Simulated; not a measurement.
Records of electronic-structure calculations.

```xyz
1
Lattice="-1.654 1.654 1.654 1.654 -1.654 1.654 1.654 1.654 -1.654" Properties=species:S:1:pos:R:3 pbc="T T T" subject="The energy per atom of Ta (bcc)" method="plane-wave PAW DFT, r2SCAN; relaxation of a reference phase for chemical potentials; PAW set soft_1" program="unnamed code" settings="cutoff 500 eV, 16×16×16 k-mesh, smearing width 0.05 eV, PAW set soft 1" cost="1 run, 3.8 s in all on 4 threads of Arm Neoverse V1, shared host (the runs of this entry)" volume_per_atom_start_and_end="18.06 and 18.09 Å³" cell_vectors_at_the_end_lengths="2.864, 2.864, 2.864 Å"
Ta    0.000    0.000    0.000
```

[Logs are printed without paths, hosts, clocks, repeated set-up lines and the standing remarks that a program may print on its own settings, such as how far it seeks lower states.]

[Hosts, paths, dates, database ids (printed as entryN), source tags and the programs' standing remarks are cut or masked in the printed files.]
